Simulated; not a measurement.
# Trilayer ZrBr: surface electronic structure

Aim: the bands that angle-resolved photoemission would see on trilayer ZrBr, and the vacuum level.

Method: DFT, PBEsol, plane-wave PAW, default files, scalar-relativistic, in the first sound run; inputs show where later runs differ.

### Step 1. Starting point

It takes space group P-3m1 (No. 164, trigonal). Conventional cell: a = 3.454 Å, b = 3.454 Å, c = 9.989 Å, α = 90.00°, β = 90.00°, γ = 120.00°. Nearest to Zr lie 3 Br at 2.78 Å. Br has 3 Zr at 2.78 Å nearest. Farther neighbours and most contacts between anions are not listed.

### Step 2. The crystal that the slab is cut from

The crystal itself, as given and without relaxation, is the reference for what the surface changes.

Input file input.yaml:

```yaml
crystal:
  lattice:
    - [3.4543871541, 0.0, 0.0]
    - [-1.7271935771, 2.99158703, 0.0]
    - [0.0, 0.0, 9.98886383]
  atoms:
    - { symbol: Zr, position: [0.3333333333, 0.6666666667, 0.3765173] }
    - { symbol: Zr, position: [0.6666666667, 0.3333333333, 0.6234827] }
    - { symbol: Br, position: [0.3333333333, 0.6666666667, 0.81741851] }
    - { symbol: Br, position: [0.6666666667, 0.3333333333, 0.18258149] }
kpoints:
  mp_grid: { grid: [12, 12, 4] }
scf:
  occupations: { method: fermi_dirac, width: 0.05 }
  n_extra_bands: 4
hamiltonian:
  xc: pbesol
  pseudopotentials: { kind: paw }
output:
  forces: true
  stress: true
```

Run with:

```bash
$ dft run input.yaml --threads 4 --pin off --max-ram 14336MiB --backend cpu --events-out ev --progress --plain --runs-dir out
```

Numbers of over 12 decimals in the logs are rounded to 6 here.

Output:

```text
scf.n_extra_bands = 4 over 19 filled bands (N_el = 38.0): the run solves 23 bands
Engine: dft, aarch64-unknown-linux-gnu
Pseudopotentials: kind: paw
Pseudopotential: Zr, paw, valence charge 12, recommended cutoff 420 eV (normal), Zr.paw
Pseudopotential: Br, paw, valence charge 7, recommended cutoff 420 eV (normal), Br.paw
Functional definition: PBEsol
  exchange = pbesol_x
  correlation = pbesol_c
Crystal: 4 atoms, lattice volume = 103.226 Å³
Basis set: ecut = 420 eV, 2025 PW (Γ), exchange–correlation on 48×48×144 points (8 copies of the dense FFT grid, shifted against one another)
Bands: 23, of which v1, the nominal top of the filled ones, is band 19 counted from 1 (18 counted from 0)
Symmetry: 12 space group operations
Space group: P-3m1 (ITA 164), of the structure as read, at distance tolerance 4.7e-5 Å
k-points: 69 of 576
Non-local potential: Zr, projectors of the file, l = 0: 3, l = 1: 2, l = 2: 2, l = 3: 2
Non-local potential: Br, projectors of the file, l = 0: 2, l = 1: 2, l = 2: 2
PAW form: soft (Blöchl's): semilocal exchange-correlation on the pseudo side does not see the compensation charge
PAW frozen core: Zr, regenerated for the run's functional, and the local potential with it (the file was generated under x = pbe(κ = 0.804, μ = 0.219515), c = pbe(β = 0.066725))
PAW frozen core: Br, regenerated for the run's functional, and the local potential with it (the file was generated under x = pbe(κ = 0.804, μ = 0.219515), c = pbe(β = 0.066725))
PAW one-centre angular grid: Zr, 590 points (default); XC on 64 Gauss nodes
PAW one-centre angular grid: Br, 110 points (default); XC on 64 Gauss nodes
Initial density: superposition of atomic densities (neutral atoms: chi_scale 0, normalization atom), corrected by the library's trained network
Initial wavefunctions: pseudopotential atomic-orbital guess
Functional: x = pbesol(κ = 0.804, μ = 0.123457), c = pbesol(β = 0.046)
SCF iter   1: F=—  HF=-13734.149470 eV  |F-HF|=—  |Δ(HF+E_count)|=         —  Δρ=3.79e-3  dr2=2.54e-2  ethr=1.77e-3  ⟨swp⟩=6.2  Hψ=7896  notcnv=0
preconditioner: auto → LDOS  [metal: Δε(μ)=0.013 eV  Ē_g=7.419 eV  σ=0.050 eV  W_gap=0.06  n_scr=24 (ndim 8)  ℏωp=17.1 eV  f_vac=0.056  D(μ)=2.82/eV (n_scr^D=24)  β→1.0]
SCF iter   2: F=—  HF=-13734.153477 eV  |F-HF|=—  |Δ(HF+E_count)|=   4.01e-3  Δρ=1.86e-3  dr2=1.70e-2  ethr=6.68e-5  ⟨swp⟩=2.1  Hψ=3042  notcnv=0
SCF iter   3: F=—  HF=-13734.150728 eV  |F-HF|=—  |Δ(HF+E_count)|=   2.75e-3  Δρ=8.01e-4  dr2=3.33e-3  ethr=4.48e-5  ⟨swp⟩=2.0  Hψ=2376  notcnv=0
SCF iter   4: F=—  HF=-13734.150249 eV  |F-HF|=—  |Δ(HF+E_count)|=   4.80e-4  Δρ=2.40e-4  dr2=2.35e-4  ethr=8.75e-6  ⟨swp⟩=2.0  Hψ=2014  notcnv=0
SCF iter   5: F=—  HF=-13734.150222 eV  |F-HF|=—  |Δ(HF+E_count)|=   2.68e-5  Δρ=7.20e-5  dr2=1.02e-5  ethr=6.17e-7  ⟨swp⟩=2.0  Hψ=2178  notcnv=0
SCF iter   6: F=—  HF=-13734.150212 eV  |F-HF|=—  |Δ(HF+E_count)|=   9.27e-6  Δρ=1.63e-5  dr2=2.49e-7  ethr=2.69e-8  ⟨swp⟩=2.0  Hψ=2240  notcnv=0
SCF iter   7: F=-13734.150212 eV  HF=-13734.150212 eV  |F-HF|=4.06e-9  |Δ(HF+E_count)|=   3.38e-8  Δρ=3.45e-6  dr2=6.66e-9  ethr=2.63e-10  ⟨swp⟩=5.0  Hψ=6398  notcnv=0
SCF 1 converged in 7 iterations: F = -13734.150212 eV  dr2 = 6.66e-9
  greatest PAW one-centre occupation: 0.996 electrons in one spin orbital (limit 2), on the Zr atom at site 1 (counted from 0), in its partial waves of l = 0
SCF converged after 7 iterations
Free energy (F): -13734.150212 eV
Harris-Foulkes:  -13734.150212 eV  (|F-HF|=4.06e-9)
Internal energy: -13734.128505 eV  (E = F + TS)
E sigma→0 (E₀):  -13734.139358 eV
Entropy (-TS):   -0.021708 eV (-5.427 meV/atom)
Fermi energy:    9.357861 eV
--- Per-component energies (eV) ---
  E_band       = -296.293907
  E_kinetic    = 930.562796
  E_local      = -2755.503079  (includes V_loc(G=0)·N_el)
  E_nonlocal   = 304.520106
  E_hartree    = 999.086436
  E_xc         = -843.386188
  E_vxc        = -587.650695  (∫ρ·V_xc dr)
  E_paw        = -10205.907546  (= ΣΔE_a)
  E_vpaw       = -186.395597  (= ΣTr[D̂ρ^β])
  E_aug_tail   = 0.000047  (compensation charges beyond the density's cutoff)
  E_ewald      = -2164.017058
  E_core_change = 0.515982  (= ΣΔE_core)
  E_smearing   = -0.021708  (= −TS)
  E_closure    = -0.000000  (closes the sum)
  Σ components = -13734.150212   (vs F -13734.150212, Δ=0.00e0)
--- Forces (eV/Å), atoms counted from 1 ---
  atom   1  Zr     0.00000000     0.00000000    -0.14258494
  atom   2  Zr    -0.00000000     0.00000000     0.14258494
  atom   3  Br    -0.00000000     0.00000000    -0.28720363
  atom   4  Br    -0.00000000     0.00000000     0.28720363
  max |Σ_I F_I| component: 5.55e-17 eV/Å
--- Stress (GPa, compression-positive) ---
       -3.128310      -0.000000      -0.000000
       -0.000000      -3.128310      -0.000000
       -0.000000      -0.000000      -2.355517
  P = ⅓ Tr σ = -2.8707 GPa (-28.707 kbar)
```

The job ended after 3.1 s (4 threads of Arm Neoverse V1, shared host; peak memory 0.47 GiB; 9.1 s of CPU time).

This step gave:

| Item | Value |
| --- | --- |
| free energy | -13734.1502 eV |
| energy at zero smearing | -13734.1394 eV |
| smearing term TS | 0.02171 eV |
| Fermi energy | 9.358 eV |
| symmetry operations | 12 |
| pressure | -2.871 GPa |

The largest force, 0.29 eV/Å, shows that the atoms would still move at this level, mesh and basis. At -2.9 GPa the cell is away from the equilibrium volume of this level: left free, it would shrink.

### Step 3. Relaxing the atoms

System of this step: ZrBr. The cell holds 12 atoms: 6 Br and 6 Zr. Cell: a = 3.454 Å, b = 3.454 Å, c = 41.319 Å, α = 90.0°, β = 90.0°, γ = 120.0°. It derives from ZrBr. How the cell was made: sheets cut from a layered crystal; 3 sheets. Regions: L1, 1 atom (1 Br); L2, 1 atom (1 Zr); L3, 1 atom (1 Zr); mid, 2 atoms (2 Zr); rest, 7 atoms (5 Br and 2 Zr). Vacuum lies along c.

The cut or typed positions aren't at rest, and spectra shift with geometry, so the relaxation comes first. A dispersion term is on, which sets the spacing of the sheets.

Input file input.yaml:

```yaml
crystal:
  lattice:
    - [3.454387154, 0.0, 0.0]
    - [-1.727193577, 2.99158703, 0.0]
    - [0.0, 0.0, 41.319028207]
  atoms:
    - { symbol: Br, position: [0.333333333, 0.666666667, 0.818485566] }
    - { symbol: Zr, position: [0.666666667, 0.333333333, 0.771601637] }
    - { symbol: Zr, position: [0.333333333, 0.666666667, 0.711897819] }
    - { symbol: Br, position: [0.666666667, 0.333333333, 0.66501389] }
    - { symbol: Br, position: [0.333333333, 0.666666667, 0.576735838] }
    - { symbol: Zr, position: [0.666666667, 0.333333333, 0.529851909] }
    - { symbol: Zr, position: [0.333333333, 0.666666667, 0.470148091] }
    - { symbol: Br, position: [0.666666667, 0.333333333, 0.423264162] }
    - { symbol: Br, position: [0.333333333, 0.666666667, 0.33498611] }
    - { symbol: Zr, position: [0.666666667, 0.333333333, 0.288102181] }
    - { symbol: Zr, position: [0.333333333, 0.666666667, 0.228398363] }
    - { symbol: Br, position: [0.666666667, 0.333333333, 0.181514434] }
kpoints:
  mp_grid: { grid: [12, 12, 1] }
scf:
  occupations: { method: fermi_dirac, width: 0.05 }
  n_extra_bands: 11
hamiltonian:
  xc: pbesol
  pseudopotentials: { kind: paw }
  dispersion: d3bj
output:
  forces: true
  write_potential: true
  volumetric_format: []
relax:
  f_tol: 0.03
  max_steps: 45
  cell: { fix: [c, alpha, beta] }
```

Output:

```text
[...]
Crystal: 12 atoms, lattice volume = 426.995 Å³
Basis set: ecut = 420 eV, 8251 PW (Γ), exchange–correlation on 48×48×576 points (8 copies of the dense FFT grid, shifted against one another)
Bands: 68, of which v1, the nominal top of the filled ones, is band 57 counted from 1 (56 counted from 0)
Symmetry: 12 space group operations
[...]
k-points: 19 of 144
[...]
SCF iter   1: F=—  HF=-41206.520699 eV  |F-HF|=—  |Δ(HF+E_count)|=         —  Δρ=3.39e-3  dr2=2.38e-1  ethr=1.77e-3  ⟨swp⟩=8.2  Hψ=5837  notcnv=0  defer=4
[...]
SCF iter   8: F=-41206.519062 eV  HF=-41206.519062 eV  |F-HF|=3.78e-8  |Δ(HF+E_count)|=   1.88e-7  Δρ=2.41e-6  dr2=1.74e-8  ethr=8.77e-11  ⟨swp⟩=9.8  Hψ=10558  notcnv=0
SCF 1 converged in 8 iterations: F = -41206.519062 eV  dr2 = 1.74e-8
[...]
relax step   1: F+E_penalty+E_count = -41206.51906169 eV  Δ(F+E_penalty+E_count) = +0.000e0 eV  max|allowed force component| = 3.712e-1 eV/Å  Δτ_max = 0.0000 Å  P = -3.579 GPa  Ω = 426.995 Å³  fix = [c, alpha, beta]  reactions: c -3.041 GPa  (8 SCF iters, dr2 threshold 1.00e-7 eV, accepted)
Crystal: 12 atoms, lattice volume = 386.733 Å³
Basis set: ecut = 420 eV, 7711 PW (Γ), exchange–correlation on 48×48×576 points (8 copies of the dense FFT grid, shifted against one another)
[...]
iter 1 solved again at ethr=1.09e-3 eV; its pass at ethr=3.10e-3 eV (dr2=1.24e0 eV) is discarded
[...]
SCF iter   8: F=-41206.664728 eV  HF=-41206.664728 eV  |F-HF|=4.43e-8  |Δ(HF+E_count)|=   8.74e-7  Δρ=7.20e-6  dr2=2.37e-7  ethr=1.05e-9  ⟨swp⟩=12.0  Hψ=11288  notcnv=0
SCF 2 converged in 8 iterations: F = -41206.664728 eV  dr2 = 2.37e-7
[...]
relax step   2: F+E_penalty+E_count = -41206.66472802 eV  Δ(F+E_penalty+E_count) = -1.457e-1 eV  max|allowed force component| = 5.759e-1 eV/Å  Δτ_max = 0.0605 Å  P = +2.434 GPa  Ω = 386.733 Å³  energy of the carried Pulay correction = +3.484e-3 eV  fix = [c, alpha, beta]  reactions: c +1.125 GPa  (8 SCF iters, dr2 threshold 1.20e-6 eV, accepted)
Crystal: 12 atoms, lattice volume = 402.372 Å³
Basis set: ecut = 420 eV, 7951 PW (Γ), exchange–correlation on 48×48×576 points (8 copies of the dense FFT grid, shifted against one another)
[...]
SCF iter   7: F=-41206.905235 eV  HF=-41206.905235 eV  |F-HF|=1.28e-7  |Δ(HF+E_count)|=   2.54e-6  Δρ=1.34e-5  dr2=1.01e-6  ethr=1.05e-9  ⟨swp⟩=12.2  Hψ=11981  notcnv=0
SCF 3 converged in 7 iterations: F = -41206.905235 eV  dr2 = 1.01e-6
[...]
relax step   3: F+E_penalty+E_count = -41206.90523490 eV  Δ(F+E_penalty+E_count) = -2.405e-1 eV  max|allowed force component| = 1.028e-1 eV/Å  Δτ_max = 0.1940 Å  P = -0.711 GPa  Ω = 402.372 Å³  energy of the carried Pulay correction = +2.090e-3 eV  fix = [c, alpha, beta]  reactions: c -1.599 GPa  (7 SCF iters, dr2 threshold 1.20e-6 eV, accepted)
[...]
relax step   4: F+E_penalty+E_count = -41206.95881285 eV  Δ(F+E_penalty+E_count) = -5.358e-2 eV  max|allowed force component| = 6.225e-2 eV/Å  Δτ_max = 0.2000 Å  P = -0.486 GPa  Ω = 402.004 Å³  energy of the carried Pulay correction = +2.123e-3 eV  fix = [c, alpha, beta]  reactions: c -1.171 GPa  (8 SCF iters, dr2 threshold 6.61e-7 eV, accepted)
[...]
relax step   5: F+E_penalty+E_count = -41206.99315209 eV  Δ(F+E_penalty+E_count) = -3.434e-2 eV  max|allowed force component| = 2.985e-2 eV/Å  Δτ_max = 0.1949 Å  P = -0.182 GPa  Ω = 401.727 Å³  energy of the carried Pulay correction = +2.147e-3 eV  fix = [c, alpha, beta]  reactions: c -0.555 GPa  (9 SCF iters, dr2 threshold 2.42e-7 eV, accepted)
[...]
relax step   6: F+E_penalty+E_count = -41206.99819938 eV  Δ(F+E_penalty+E_count) = -5.047e-3 eV  max|allowed force component| = 2.789e-2 eV/Å  Δτ_max = 0.1748 Å  P = +0.059 GPa  Ω = 402.387 Å³  energy of the carried Pulay correction = +2.089e-3 eV  fix = [c, alpha, beta]  reactions: c +0.135 GPa  (11 SCF iters, accepted)
[...]
relax step   7: F+E_penalty+E_count = -41206.99991798 eV  Δ(F+E_penalty+E_count) = -1.719e-3 eV  max|allowed force component| = 1.794e-2 eV/Å  Δτ_max = 0.0612 Å  P = +0.012 GPa  Ω = 402.502 Å³  energy of the carried Pulay correction = +2.079e-3 eV  fix = [c, alpha, beta]  reactions: c +0.037 GPa  (10 SCF iters, accepted)
[...]
SCF iter   1: F=—  HF=-41206.997854 eV  |F-HF|=—  |Δ(HF+E_count)|=         —  Δρ=4.34e-5  dr2=9.80e-7  ethr=1.53e-6  ⟨swp⟩=4.2  Hψ=9744  notcnv=0
eigensolver tolerance schedule: the retry pair's looser diagonalisation over-reported the residual by 1778.64 of it (diagonalisation noise at 7.24 of the residual, at the tolerance the schedule requests for it); recorded, not acted on — ethr = c·dr2/N_el stays at c = 1.0e-1
[...]
SCF iter   2: F=—  HF=-41206.997841 eV  |F-HF|=—  |Δ(HF+E_count)|=   1.30e-5  Δρ=5.66e-6  dr2=2.57e-7  ethr=8.60e-10  ⟨swp⟩=3.9  Hψ=3696  notcnv=0
[...]
SCF iter   6: F=-41206.997841 eV  HF=-41206.997841 eV  |F-HF|=1.46e-11  |Δ(HF+E_count)|=  4.00e-10  Δρ=5.17e-8  dr2=5.41e-11  ethr=1.00e-12  ⟨swp⟩=9.7  Hψ=8743  notcnv=0
SCF 8 converged in 6 iterations: F = -41206.997841 eV  dr2 = 5.41e-11
relax step   8: F+E_penalty+E_count = -41206.99784053 eV  Δ(F+E_penalty+E_count) = +2.077e-3 eV  max|allowed force component| = 1.795e-2 eV/Å  Δτ_max = 0.0000 Å  P = +0.012 GPa  Ω = 402.502 Å³  fix = [c, alpha, beta]  reactions: c +0.038 GPa  stress off target by 1.30e-3 GPa on what of the cell is left free  SCF on the basis re-selected at this cell (its energy is not comparable with the rows above)  (6 SCF iters)
basis re-selected at this cell: Δ(F+E_penalty+E_count) = +2.077e-3 eV, ΔP = +0.000 GPa vs the last step (what re-selecting the basis moved, of the pressure what is left beyond the Pulay correction that the steps carried, after the strain that the cell walked since its last selection, with what the two solves' SCF thresholds leave and, on support functions, any second-order correction that the steps lacked; it is no m [...]
WARN: The output density's exchange-correlation potential varies sharply where the density is thin. Do not read a vacuum level from v_tot or v_xc, or from such a field of the output density. On a cell that repeats whose density bears no net charge and no dipole along the vacuum's axis use v_es (v_loc + v_h of the components); under efield.dipole_correction with no amplitude use v_es + v_field, which holds any externa [...]
SCF converged after 6 iterations
Free energy (F): -41206.997841 eV
[...]
Internal energy: -41206.935015 eV  (E = F + TS)
E sigma→0 (E₀):  -41206.966428 eV
Entropy (-TS):   -0.062825 eV (-5.235 meV/atom)
Fermi energy:    6.241485 eV
[...]
--- Forces (eV/Å), atoms counted from 1 ---
  atom   1  Br    -0.00000000     0.00000000     0.00696017
  atom   2  Zr     0.00000000     0.00000000     0.00186791
  atom   3  Zr     0.00000000    -0.00000000    -0.00089021
  atom   4  Br    -0.00000000    -0.00000000    -0.01581338
  atom   5  Br     0.00000000     0.00000000     0.01794936
  atom   6  Zr     0.00000000     0.00000000     0.00405323
  atom   7  Zr    -0.00000000    -0.00000000    -0.00405323
  atom   8  Br     0.00000000    -0.00000000    -0.01794936
  atom   9  Br     0.00000000     0.00000000     0.01581338
  atom  10  Zr     0.00000000     0.00000000     0.00089021
  atom  11  Zr    -0.00000000    -0.00000000    -0.00186791
  atom  12  Br    -0.00000000    -0.00000000    -0.00696017
  max |Σ_I F_I| component: 9.25e-18 eV/Å
--- Stress (GPa, compression-positive) ---
       -0.001297      -0.000000      -0.000000
       -0.000000      -0.001297       0.000000
       -0.000000       0.000000       0.038230
  P = ⅓ Tr σ = 0.0119 GPa (0.119 kbar)
--- Band table (eV; the first three rows and the last of 19) ---
  k-point 0: bands = [... 53 lower, 4.8748, 6.9079, 6.9129, 6.9308, 6.9473, 6.9473, 6.9538, 6.9538, ... 7 higher]
  k-point 1: bands = [... 53 lower, 4.9184, 6.7313, 6.7392, 6.7496, 6.7624, 6.7675, 6.7746, 6.9868, ... 7 higher]
  k-point 2: bands = [... 53 lower, 5.0338, 6.3030, 6.3320, 6.3496, 6.3711, 6.3771, 6.3875, 7.1662, ... 7 higher]
  k-point 18: bands = [... 53 lower, 5.5248, 5.5248, 5.5507, 5.5507, 6.8989, 6.9904, 7.1422, 7.1481, ... 7 higher]
--- Relaxed structure (7 steps of the walk, 7 accepted, 1 SCFs on fresh bases) ---
  F+E_penalty+E_count = -41206.99784053 eV   max|allowed force component| = 1.795e-2 eV/Å   (the final SCF, on the basis selected at the relaxed cell)
  cell:  # Å, volume = 402.5023 Å³
    - [3.353851, 0.0, 0]
    - [-1.676926, 2.904521, 0]
    - [0, 0, 41.319028207]
  atoms:
    - { symbol: Br, position: [0.333333, 0.666667, 0.801848] }
    - { symbol: Zr, position: [0.666667, 0.333333, 0.755343] }
    - { symbol: Zr, position: [0.333333, 0.666667, 0.695928] }
    - { symbol: Br, position: [0.666667, 0.333333, 0.649639] }
    - { symbol: Br, position: [0.333333, 0.666667, 0.575955] }
    - { symbol: Zr, position: [0.666667, 0.333333, 0.529674] }
    - { symbol: Zr, position: [0.333333, 0.666667, 0.470326] }
    - { symbol: Br, position: [0.666667, 0.333333, 0.424045] }
    - { symbol: Br, position: [0.333333, 0.666667, 0.350361] }
    - { symbol: Zr, position: [0.666667, 0.333333, 0.304072] }
    - { symbol: Zr, position: [0.333333, 0.666667, 0.244657] }
    - { symbol: Br, position: [0.666667, 0.333333, 0.198152] }
```

Run time: 79 s. Hardware: 4 threads; peak memory 1.3 GiB.

Relaxation path:

| step | energy less that of the first step (eV) | largest force component (eV/Å) | pressure (GPa) | volume (Å³) |
| --- | --- | --- | --- | --- |
| 1 | 0.0000 | 0.3712 | -3.58 | 426.99 |
| 2 | -0.1457 | 0.5759 | 2.43 | 386.73 |
| 3 | -0.3862 | 0.1028 | -0.71 | 402.37 |
| 4 | -0.4398 | 0.0622 | -0.49 | 402.00 |
| 5 | -0.4741 | 0.0299 | -0.18 | 401.73 |
| 6 | -0.4791 | 0.0279 | 0.06 | 402.39 |
| 7 | -0.4809 | 0.0179 | 0.01 | 402.50 |
| 8* | -0.4788 | 0.0179 | 0.01 | 402.50 |

Relaxation steps marked * repeat the geometry before them on a plane-wave basis chosen anew for their cell, so energy and pressure can jump there.

Forces are held to the 12 operations that the run works with; a distortion that breaks them can't arise in this run.

| cell as run | before | after | change |
| --- | --- | --- | --- |
| a (Å) | 3.454 | 3.354 | -2.9 % |
| b (Å) | 3.454 | 3.354 | -2.9 % |

The atoms that moved most (Å, along periodic axes as changes of fractional coordinates times the final cell, across vacuum about the mean position):

| atom | dx | dy | dz | length |
| --- | --- | --- | --- | --- |
| Br1 | 0.000 | 0.000 | -0.687 | 0.687 |
| Br12 | 0.000 | 0.000 | 0.687 | 0.687 |
| Zr11 | 0.000 | 0.000 | 0.672 | 0.672 |
| Zr2 | 0.000 | 0.000 | -0.672 | 0.672 |
| Zr3 | 0.000 | 0.000 | -0.660 | 0.660 |
| Zr10 | 0.000 | 0.000 | 0.660 | 0.660 |
| Br9 | 0.000 | 0.000 | 0.635 | 0.635 |
| Br4 | 0.000 | 0.000 | -0.635 | 0.635 |

The relaxed structure:

```cif
data_structure
_symmetry_space_group_name_H-M 'P 1'
_symmetry_Int_Tables_number 1
_cell_length_a 3.3539
_cell_length_b 3.3539
_cell_length_c 41.3190
_cell_angle_alpha 90.000
_cell_angle_beta 90.000
_cell_angle_gamma 120.000
_cell_volume 402.50
loop_
_atom_site_label
_atom_site_type_symbol
_atom_site_fract_x
_atom_site_fract_y
_atom_site_fract_z
_atom_site_occupancy
Br1 Br 0.33333 0.66667 0.80185 1
Zr2 Zr 0.66667 0.33333 0.75534 1
Zr3 Zr 0.33333 0.66667 0.69593 1
Br4 Br 0.66667 0.33333 0.64964 1
Br5 Br 0.33333 0.66667 0.57595 1
Zr6 Zr 0.66667 0.33333 0.52967 1
Zr7 Zr 0.33333 0.66667 0.47033 1
Br8 Br 0.66667 0.33333 0.42405 1
Br9 Br 0.33333 0.66667 0.35036 1
Zr10 Zr 0.66667 0.33333 0.30407 1
Zr11 Zr 0.33333 0.66667 0.24466 1
Br12 Br 0.66667 0.33333 0.19815 1
```

This step gave:

- free energy: -41206.9978 eV
- energy at zero smearing: -41206.9664 eV
- smearing term TS: 0.06283 eV
- Fermi energy: 6.241 eV
- pressure: 0.01188 GPa
- work function, upper face: 4.046 eV
- work function, lower face: 4.046 eV

Moves this large partly reflect the lattice, which isn't this functional's own: the parent crystal stands at -2.9 GPa.

[end of part 1 of 4]

[Logs are printed without paths, hosts, clocks, repeated set-up lines and the standing remarks that a program may print on its own settings, such as how far it seeks lower states.]

[Hosts, paths, dates, database ids (printed as entryN), source tags and the programs' standing remarks are cut or masked in the printed files.]

[Maps of the electrostatic potential energy from the program leave out the sawtooth potential of an applied field or a dipole correction, so their vacuum need not be flat; work functions include it.]
